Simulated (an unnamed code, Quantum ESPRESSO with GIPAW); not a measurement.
# C_Q, η_Q and the second-order shift of 17O in LiAlSi2O6

A plane-wave PAW calculation (PBEsol, the unnamed code) gives this electric field gradient, in 10²¹ V/m² and Cartesian axes, at one O site of LiAlSi2O6 (atom 6; bridging Si-O-Si, 166°; site symmetry 2):

```
      5.7049        0.0000       -7.2009
      0.0000       -5.5935        0.0000
     -7.2009        0.0000       -0.1114
```

17O has spin 5/2, Q = -0.02558 barn and |γ|/2π = 5.7742 MHz/T. The cell is the C222 form of a database entry, atoms relaxed, static and at 0 K. The PAW files were made for PBE.

**Task.** Find C_Q, η_Q and ν_Q, and the shift and width of the central transition under fast MAS at 14.1 T and 20 T.

1. The tensor is symmetric and traceless. Its eigenvalues, ordered by size, are V_xx = -4.9692, V_yy = -5.5935 and V_zz = 10.5627.

2. η_Q = (V_xx − V_yy)/V_zz = 0.059.

3. C_Q = eQV_zz/h. One unit of 10²¹ V/m² with one barn gives 24.18 MHz, so C_Q = 24.18 × −0.02558 × 10.5627 = -6.533 MHz. A spectrum shows its size, not its sign.

4. ν_Q = 3C_Q/[2I(2I−1)] = 0.980 MHz in size, and P_Q = |C_Q|√(1 + η²/3) = 6.537 MHz.

5. The resonances lie at ν0 = 81.42 and 115.48 MHz, so ν_Q/ν0 is 0.012 at most and second order holds. The centre of gravity moves by δ_Q = −(3/40)(P_Q/ν0)² F × 10⁶ ppm, with F = [I(I+1) − 3/4]/[I²(2I−1)²] = 0.08: -38.7 ppm at 14.1 T and -19.2 ppm at 20 T.

6. Summing the second-order term over orientations gives a full width of 84.4 ppm (6.9 kHz) and 42.0 ppm (4.8 kHz). In ppm both fall as 1/B²: (14.1/20)² = 0.497. The spinning rate must pass the static width for this shape to show cleanly.

Measured cost: 1.2 s on 4 threads of Arm Neoverse V2, shared host (unnamed code, SCF and fields at the nuclei, PBEsol, LiAlSi2O6, 10 atoms, k-mesh 4×4×3, cutoff 420 eV).

[Banner, clock, file and message-heading lines were taken out of the pw.x and gipaw.x logs.]

[Logs are printed without paths, hosts, clocks, repeated set-up lines and the standing remarks that a program may print on its own settings, such as how far it seeks lower states.]

[Hosts, paths, dates, database ids (printed as entryN), source tags and the programs' standing remarks are cut or masked in the printed files.]

[This study's Quantum ESPRESSO runs used a patched development version (8.0dev).]
